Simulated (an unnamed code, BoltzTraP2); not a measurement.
## CaO: band edges, effective masses and transport

How do electrons and holes move in CaO? Find the band edges, their curvature and the transport coefficients against doping.

Program: the unnamed code. Level of theory: DFT LDA, scalar-relativistic, plane waves, PAW. Results are calculated unless marked as measured.

## Step 1: Starting point

The structure is hexagonal, space group P6_3/mmc (No. 194). Conventional cell: a = 3.992 Å, b = 3.992 Å, c = 4.785 Å, α = 90.00°, β = 90.00°, γ = 120.00°. Ca has 5 O at 2.30 to 2.39 Å nearest. Nearest to O lie 5 Ca at 2.30 to 2.39 Å. Farther neighbours and most contacts between anions are not listed.

## Step 2: A first look on a coarse mesh

A cheap first run: it tells metal from semiconductor and sets the mesh and the occupations of what follows.

input.yaml

```yaml
crystal:
  lattice:
    - [3.991976, 0.0, 0.0]
    - [-1.995988, 3.457152, 0.0]
    - [0.0, 0.0, 4.78484]
  atoms:
    - { symbol: Ca, position: [0.333333, 0.666667, 0.75] }
    - { symbol: Ca, position: [0.666667, 0.333333, 0.25] }
    - { symbol: O, position: [0.333333, 0.666667, 0.25] }
    - { symbol: O, position: [0.666667, 0.333333, 0.75] }
kpoints:
  mp_grid: { grid: [6, 6, 4] }
hamiltonian:
  xc: lda
scf:
  occupations: { method: gaussian, width: 0.1 }
output:
  forces: true
  stress: true
  eigenvalues: true
```

Run with:

```
$ dft run input.yaml --threads 2 --pin off --max-ram 5120MiB --backend cpu --events-out ev --progress --plain --runs-dir out
```

Numbers of over 12 decimals in the logs are rounded to 6 here.

The log of the run:

```text
Warning: the atoms were moved onto the symmetric positions of the space group found under crystal.symmetry.tolerance 1.0e-5 (fractional; no operation is sought that the atoms, as they stand in a round, miss by more than twice it, and no atom is moved by as much as it), and the run uses the moved positions. Before a round's move an operation carried an atom to 3.99e-6 Å from where it should land, the largest such dist [...]
Engine: dft, aarch64-unknown-linux-gnu
Pseudopotentials: kind: paw
Pseudopotential: Ca, paw, valence charge 10, recommended cutoff 420 eV (normal), Ca.paw
Pseudopotential: O, paw, valence charge 6, recommended cutoff 420 eV (normal), O.paw
Functional definition: SPW92
  exchange = slater_x
  correlation = pw_c
Crystal: 4 atoms, lattice volume = 66.035 Å³
Basis set: ecut = 420 eV, 1323 PW (Γ)
Bands: 20, of which v1, the nominal top of the filled ones, is band 16 counted from 1 (15 counted from 0)
Symmetry: 24 space group operations
Space group: P63/mmc (ITA 194), of the structure as read, at distance tolerance 4.0e-5 Å
k-points: 21 of 144
Non-local potential: Ca, projectors of the file, l = 0: 3, l = 1: 2, l = 2: 2
Non-local potential: O, projectors of the file, l = 0: 2, l = 1: 2, l = 2: 1
PAW form: soft (Blöchl's): semilocal exchange-correlation on the pseudo side does not see the compensation charge
PAW frozen core: Ca, regenerated for the run's functional, and the local potential with it (the file was generated under x = pbe(κ = 0.804, μ = 0.219515), c = pbe(β = 0.066725))
PAW frozen core: O, regenerated for the run's functional, and the local potential with it (the file was generated under x = pbe(κ = 0.804, μ = 0.219515), c = pbe(β = 0.066725))
PAW one-centre angular grid: Ca, 110 points (default); XC on 64 Gauss nodes
PAW one-centre angular grid: O, 110 points (default); XC on 64 Gauss nodes
Initial density: superposition of atomic densities (neutral atoms: chi_scale 0, normalization atom), corrected by the library's trained network
Initial wavefunctions: pseudopotential atomic-orbital guess
Functional: x = slater, c = lda
SCF iter   1: F=—  HF=-4662.799058 eV  |F-HF|=—  |Δ(HF+E_count)|=         —  Δρ=1.57e-2  dr2=1.65e-1  ethr=1.77e-3  ⟨swp⟩=6.5  Hψ=2230  notcnv=0
preconditioner: auto → Resta (q_TF=auto, 2.418 Å⁻¹)  ε∞=3.2  [insulator: Δε(μ)=2.737 eV  Ē_g=16.342 eV  σ=0.100 eV  W_gap=1.00  n_scr=20 (ndim 8)  ℏωp=24.2 eV  f_vac=0.108  D(μ)=0.00/eV (n_scr^D=0)  ε∞_Penn≈3.2]
SCF iter   2: F=—  HF=-4662.763040 eV  |F-HF|=—  |Δ(HF+E_count)|=   3.60e-2  Δρ=7.08e-3  dr2=1.83e-2  ethr=5.15e-4  ⟨swp⟩=2.0  Hψ=815  notcnv=0
SCF iter   3: F=—  HF=-4662.758473 eV  |F-HF|=—  |Δ(HF+E_count)|=   4.57e-3  Δρ=2.20e-3  dr2=2.59e-3  ethr=5.72e-5  ⟨swp⟩=2.0  Hψ=587  notcnv=0
SCF iter   4: F=—  HF=-4662.757695 eV  |F-HF|=—  |Δ(HF+E_count)|=   7.78e-4  Δρ=4.53e-4  dr2=1.05e-4  ethr=8.08e-6  ⟨swp⟩=2.5  Hψ=731  notcnv=0
SCF iter   5: F=—  HF=-4662.757674 eV  |F-HF|=—  |Δ(HF+E_count)|=   2.05e-5  Δρ=7.84e-5  dr2=6.72e-6  ethr=3.30e-7  ⟨swp⟩=2.6  Hψ=711  notcnv=0
SCF iter   6: F=—  HF=-4662.757676 eV  |F-HF|=—  |Δ(HF+E_count)|=   1.67e-6  Δρ=1.21e-5  dr2=1.08e-7  ethr=2.10e-8  ⟨swp⟩=2.0  Hψ=532  notcnv=0
SCF iter   7: F=-4662.757676 eV  HF=-4662.757676 eV  |F-HF|=3.50e-10  |Δ(HF+E_count)|=   6.22e-8  Δρ=1.48e-6  dr2=1.36e-9  ethr=3.13e-10  ⟨swp⟩=5.6  Hψ=1749  notcnv=0
SCF 1 converged in 7 iterations: F = -4662.757676 eV  dr2 = 1.36e-9
  greatest PAW one-centre occupation: 0.996 electrons in one spin orbital (limit 2), on the Ca atom at site 1 (counted from 0), in its partial waves of l = 0
SCF converged after 7 iterations
Free energy (F): -4662.757676 eV
Harris-Foulkes:  -4662.757676 eV  (|F-HF|=3.50e-10)
Internal energy: -4662.757676 eV  (E = F + TS)
E sigma→0 (E₀):  -4662.757676 eV
Fermi energy:    6.924949 eV
--- Per-component energies (eV) ---
  E_band       = -269.185809
  E_kinetic    = 906.753431
  E_local      = -2179.980828  (includes V_loc(G=0)·N_el)
  E_nonlocal   = 233.663480
  E_hartree    = 752.852448
  E_xc         = -418.400443
  E_vxc        = -530.379181  (∫ρ·V_xc dr)
  E_paw        = -1926.363106  (= ΣΔE_a)
  E_vpaw       = -204.952264  (= ΣTr[D̂ρ^β])
  E_aug_tail   = 0.004920  (compensation charges beyond the density's cutoff)
  E_ewald      = -2032.047753
  E_core_change = 0.760175  (= ΣΔE_core)
  E_smearing   = -0.000000  (= −TS)
  E_closure    = 0.000000  (closes the sum)
  Σ components = -4662.757676   (vs F -4662.757676, Δ=0.00e0)
--- Forces (eV/Å), atoms counted from 1 ---
  atom   1  Ca     0.00000000    -0.00000000    -0.00000000
  atom   2  Ca     0.00000000     0.00000000     0.00000000
  atom   3  O      0.00000000    -0.00000000    -0.00000000
  atom   4  O     -0.00000000     0.00000000     0.00000000
  max |Σ_I F_I| component: 2.78e-17 eV/Å
--- Stress (GPa, compression-positive) ---
       -5.482663       0.000000      -0.000000
       -0.000000      -5.482663      -0.000000
       -0.000000      -0.000000      -6.258139
  P = ⅓ Tr σ = -5.7412 GPa (-57.412 kbar)
--- Band table (eV; the first three rows and the last of 21) ---
  k-point 0: bands = [... 12 lower, 4.2591, 4.2591, 4.3176, 5.4217, 8.4282, 11.4432, 11.4432, 13.0594]
  k-point 1: bands = [... 12 lower, 4.1664, 4.1889, 4.1889, 4.6058, 9.0251, 11.8897, 12.0083, 12.0083]
  k-point 2: bands = [... 12 lower, 4.1193, 4.1193, 4.1193, 4.1193, 10.2440, 10.2440, 13.1125, 13.1125]
  k-point 20: bands = [... 12 lower, 4.4769, 4.4769, 4.4997, 4.4997, 10.0343, 10.0343, 12.7986, 12.7986]
```

Wall time 0.7 s (2 threads of Arm Neoverse V2, shared host); peak memory 0.29 GiB.

A gap read on the k-mesh alone can miss the band edges.

This step gave:

```
free energy                         : -4662.7577 eV
pressure                            : -5.741 GPa
energy per atom                     : -1165.6894 eV
volume per atom                     : 16.51 Å³
VBM k                               : 0, 0, 0
CBM k                               : 0, 0, 0
gap on the ground-state mesh        : 3.007 eV
direct gap on the ground-state mesh : 3.007 eV
```

The cell starts stretched (-5.7 GPa), and the mesh shows a gap of 3.01 eV.

## Step 3: Relaxation

Band edges move by tens of meV for each per cent of volume, so cell and ions are relaxed before anything is read from the bands.

input.yaml, the sections that differ from step 2:

```yaml
kpoints:
  mp_grid: { grid: [9, 9, 6] }
scf:
  occupations: { method: gaussian, width: 0.02 }
relax:
  adjacent_minimum: "off"
  f_tol: 0.005
  max_steps: 80
  cell: { stress_tol: 0.05 }
# crystal, hamiltonian, output: as in step 2
```

The log of the run:

```text
[...]
Crystal: 4 atoms, lattice volume = 66.035 Å³
Basis set: ecut = 420 eV, 1323 PW (Γ)
Bands: 20, of which v1, the nominal top of the filled ones, is band 16 counted from 1 (15 counted from 0)
Symmetry: 24 space group operations
[...]
k-points: 48 of 486
[...]
SCF iter   1: F=—  HF=-4662.799525 eV  |F-HF|=—  |Δ(HF+E_count)|=         —  Δρ=1.57e-2  dr2=1.65e-1  ethr=1.77e-3  ⟨swp⟩=7.4  Hψ=5392  notcnv=0
[...]
SCF iter   7: F=-4662.758089 eV  HF=-4662.758089 eV  |F-HF|=6.95e-10  |Δ(HF+E_count)|=   5.53e-8  Δρ=1.56e-6  dr2=1.33e-9  ethr=3.13e-10  ⟨swp⟩=5.0  Hψ=3677  notcnv=0
SCF 1 converged in 7 iterations: F = -4662.758089 eV  dr2 = 1.33e-9
[...]
relax step   1: F+E_penalty+E_count = -4662.75808942 eV  Δ(F+E_penalty+E_count) = +0.000e0 eV  max|allowed force component| = 2.244e-16 eV/Å  Δτ_max = 0.0000 Å  P = -5.741 GPa  Ω = 66.035 Å³  (7 SCF iters, dr2 threshold 1.00e-7 eV, accepted)
Crystal: 4 atoms, lattice volume = 61.577 Å³
Basis set: ecut = 420 eV, 1191 PW (Γ)
[...]
iter 1 solved again at ethr=4.59e-5 eV; its pass at ethr=3.10e-3 eV (dr2=1.47e-2 eV) is discarded
[...]
SCF iter   6: F=-4662.844337 eV  HF=-4662.844337 eV  |F-HF|=2.55e-8  |Δ(HF+E_count)|=   1.84e-6  Δρ=8.09e-6  dr2=3.22e-8  ethr=1.25e-9  ⟨swp⟩=5.5  Hψ=3946  notcnv=0
SCF 2 converged in 6 iterations: F = -4662.844337 eV  dr2 = 3.22e-8
relax step   2: F+E_penalty+E_count = -4662.84433711 eV  Δ(F+E_penalty+E_count) = -8.625e-2 eV  max|allowed force component| = 4.071e-16 eV/Å  Δτ_max = 0.0000 Å  P = +0.989 GPa  Ω = 61.577 Å³  energy of the carried Pulay correction = +1.459e-2 eV  (6 SCF iters, dr2 threshold 4.00e-7 eV, accepted)
Crystal: 4 atoms, lattice volume = 62.191 Å³
Basis set: ecut = 420 eV, 1239 PW (Γ)
[...]
SCF iter   5: F=-4662.844234 eV  HF=-4662.844233 eV  |F-HF|=4.00e-8  |Δ(HF+E_count)|=   3.87e-7  Δρ=1.11e-5  dr2=7.40e-8  ethr=1.25e-9  ⟨swp⟩=5.3  Hψ=4333  notcnv=0
SCF 3 converged in 5 iterations: F = -4662.844234 eV  dr2 = 7.40e-8
relax step   3: F+E_penalty+E_count = -4662.84423351 eV  Δ(F+E_penalty+E_count) = +1.036e-4 eV  max|allowed force component| = 3.007e-16 eV/Å  Δτ_max = 0.0000 Å  P = -0.103 GPa  Ω = 62.191 Å³  energy of the carried Pulay correction = +1.252e-2 eV  (5 SCF iters, dr2 threshold 4.00e-7 eV, accepted)
[...]
relax step   4: F+E_penalty+E_count = -4662.84441551 eV  Δ(F+E_penalty+E_count) = -1.820e-4 eV  max|allowed force component| = 1.110e-16 eV/Å  Δτ_max = 0.0000 Å  P = -0.038 GPa  Ω = 62.149 Å³  energy of the carried Pulay correction = +1.266e-2 eV  (4 SCF iters, dr2 threshold 6.70e-8 eV, accepted)
[...]
relax step   5: F+E_penalty+E_count = -4662.84450638 eV  Δ(F+E_penalty+E_count) = -9.087e-5 eV  max|allowed force component| = 6.939e-17 eV/Å  Δτ_max = 0.0000 Å  P = +0.000 GPa  Ω = 62.123 Å³  energy of the carried Pulay correction = +1.274e-2 eV  (4 SCF iters, dr2 threshold 9.87e-9 eV, accepted)
[...]
relax step   6: F+E_penalty+E_count = -4662.83506728 eV  Δ(F+E_penalty+E_count) = +9.439e-3 eV  max|allowed force component| = 1.110e-16 eV/Å  Δτ_max = 0.0000 Å  P = -0.259 GPa  Ω = 62.123 Å³  stress off target by 2.62e-1 GPa  SCF on the basis re-selected at this cell (its energy is not comparable with the rows above)  (6 SCF iters)
[...]
relax step   7: F+E_penalty+E_count = -4662.83567272 eV  Δ(F+E_penalty+E_count) = -6.054e-4 eV  max|allowed force component| = 4.117e-16 eV/Å  Δτ_max = 0.0000 Å  P = -0.014 GPa  Ω = 61.978 Å³  energy of the carried Pulay correction = +4.823e-4 eV  (4 SCF iters, dr2 threshold 1.72e-7 eV, accepted)
[...]
SCF iter   1: F=—  HF=-4662.835403 eV  |F-HF|=—  |Δ(HF+E_count)|=         —  Δρ=1.99e-5  dr2=1.40e-7  ethr=2.38e-6  ⟨swp⟩=2.4  Hψ=7452  notcnv=0
eigensolver tolerance schedule: the retry pair's looser diagonalisation over-reported the residual by 5422.76 of it (diagonalisation noise at an unbounded share of the residual, at the tolerance the schedule requests for it); recorded, not acted on — ethr = c·dr2/N_el stays at c = 1.0e-1
[...]
SCF iter   2: F=—  HF=-4662.835401 eV  |F-HF|=—  |Δ(HF+E_count)|=   1.15e-6  Δρ=9.80e-6  dr2=8.12e-8  ethr=4.39e-10  ⟨swp⟩=2.4  Hψ=1801  notcnv=0
[...]
SCF iter   5: F=-4662.835401 eV  HF=-4662.835401 eV  |F-HF|=2.73e-12  |Δ(HF+E_count)|=  1.77e-10  Δρ=2.05e-7  dr2=1.59e-11  ethr=1.00e-12  ⟨swp⟩=3.1  Hψ=3724  notcnv=0
SCF 8 converged in 5 iterations: F = -4662.835401 eV  dr2 = 1.59e-11
relax step   8: F+E_penalty+E_count = -4662.83540146 eV  Δ(F+E_penalty+E_count) = +2.713e-4 eV  max|allowed force component| = 4.510e-16 eV/Å  Δτ_max = 0.0000 Å  P = -0.021 GPa  Ω = 61.978 Å³  stress off target by 3.28e-2 GPa  SCF on the basis re-selected at this cell (its energy is not comparable with the rows above)  (5 SCF iters)
[...]
SCF converged after 5 iterations
Free energy (F): -4662.835401 eV
[...]
Internal energy: -4662.835401 eV  (E = F + TS)
E sigma→0 (E₀):  -4662.835401 eV
Fermi energy:    7.647763 eV
[...]
--- Stress (GPa, compression-positive) ---
       -0.014518       0.000000       0.000000
        0.000000      -0.014518       0.000000
        0.000000       0.000000      -0.032789
  P = ⅓ Tr σ = -0.0206 GPa (-0.206 kbar)
--- Band table (eV; the first three rows and the last of 48) ---
  k-point 0: bands = [... 12 lower, 4.7527, 4.7527, 4.9774, 6.0377, 9.2578, 12.2003, 12.2003, 13.9716]
  k-point 1: bands = [... 12 lower, 4.7201, 4.7201, 4.7769, 5.5716, 9.5505, 12.4879, 12.4879, 13.4118]
  k-point 2: bands = [... 12 lower, 4.6393, 4.6528, 4.6528, 4.7761, 10.2014, 12.2012, 13.2219, 13.2219]
  k-point 47: bands = [... 12 lower, 5.0121, 5.0121, 5.0765, 5.0765, 10.7235, 10.7235, 13.6632, 13.6632]
--- Relaxed structure (6 steps of the walk, 6 accepted, 2 SCFs on fresh bases) ---
  F+E_penalty+E_count = -4662.83540146 eV   max|allowed force component| = 4.510e-16 eV/Å   (the final SCF, on the basis selected at the relaxed cell)
  cell:  # Å, volume = 61.9782 Å³
    - [3.908823, 0.0, 0]
    - [-1.954412, 3.385140, -2.680787914588235e-18]
    - [0, -3.710319963224227e-18, 4.683990]
  atoms:
    - { symbol: Ca, position: [0.333333, 0.666667, 0.750000] }
    - { symbol: Ca, position: [0.666667, 0.333333, 0.25] }
    - { symbol: O, position: [0.333333, 0.666667, 0.25] }
    - { symbol: O, position: [0.666667, 0.333333, 0.750000] }
```

Elapsed: 10 s, on 2 threads; peak memory 0.34 GiB.

Relaxation path:

| step | energy less that of the first step (eV) | largest force component (eV/Å) | pressure (GPa) | volume (Å³) |
| --- | --- | --- | --- | --- |
| 1 | 0.0000 | 0.0000 | -5.74 | 66.03 |
| 2 | -0.0862 | 0.0000 | 0.99 | 61.58 |
| 3 | -0.0861 | 0.0000 | -0.10 | 62.19 |
| 4 | -0.0863 | 0.0000 | -0.04 | 62.15 |
| 5 | -0.0864 | 0.0000 | 0.00 | 62.12 |
| 6* | -0.0770 | 0.0000 | -0.26 | 62.12 |
| 7 | -0.0776 | 0.0000 | -0.01 | 61.98 |
| 8* | -0.0773 | 0.0000 | -0.02 | 61.98 |

Relaxation steps marked * repeat the geometry before them on a plane-wave basis chosen anew for their cell, so energy and pressure can jump there.

The run keeps the 24 symmetry operations that it works with, so distortions that break them were not tested.

| conventional cell, symmetrised | before | after | change |
| --- | --- | --- | --- |
| a (Å) | 3.992 | 3.909 | -2.1 % |
| b (Å) | 3.992 | 3.909 | -2.1 % |
| c (Å) | 4.785 | 4.684 | -2.1 % |
| volume (Å³/atom) | 16.51 | 15.49 | -6.1 % |

The relaxed structure:

```cif
data_structure
_symmetry_space_group_name_H-M 'P 1'
_symmetry_Int_Tables_number 1
_cell_length_a 3.9088
_cell_length_b 3.9088
_cell_length_c 4.6840
_cell_angle_alpha 90.000
_cell_angle_beta 90.000
_cell_angle_gamma 120.000
_cell_volume 61.98
loop_
_atom_site_label
_atom_site_type_symbol
_atom_site_fract_x
_atom_site_fract_y
_atom_site_fract_z
_atom_site_occupancy
Ca1 Ca 0.33333 0.66667 0.75000 1
Ca2 Ca 0.66667 0.33333 0.25000 1
O3 O 0.33333 0.66667 0.25000 1
O4 O 0.66667 0.33333 0.75000 1
```

This step gave:

- free energy: -4662.8354 eV
- pressure: -0.02061 GPa
- energy per atom: -1165.7089 eV
- volume per atom: 15.49 Å³
- gap on the ground-state mesh: 3.220 eV
- direct gap on the ground-state mesh: 3.220 eV

The relaxation ends with a pressure of -0.02 GPa.

(Continued in part 2 of 3.)

[Launcher and loader lines and one remark on files are left out of these logs.]

[Logs are printed without paths, hosts, clocks, repeated set-up lines and the standing remarks that a program may print on its own settings, such as how far it seeks lower states.]

[Hosts, paths, dates, database ids (printed as entryN), source tags and the programs' standing remarks are cut or masked in the printed files.]
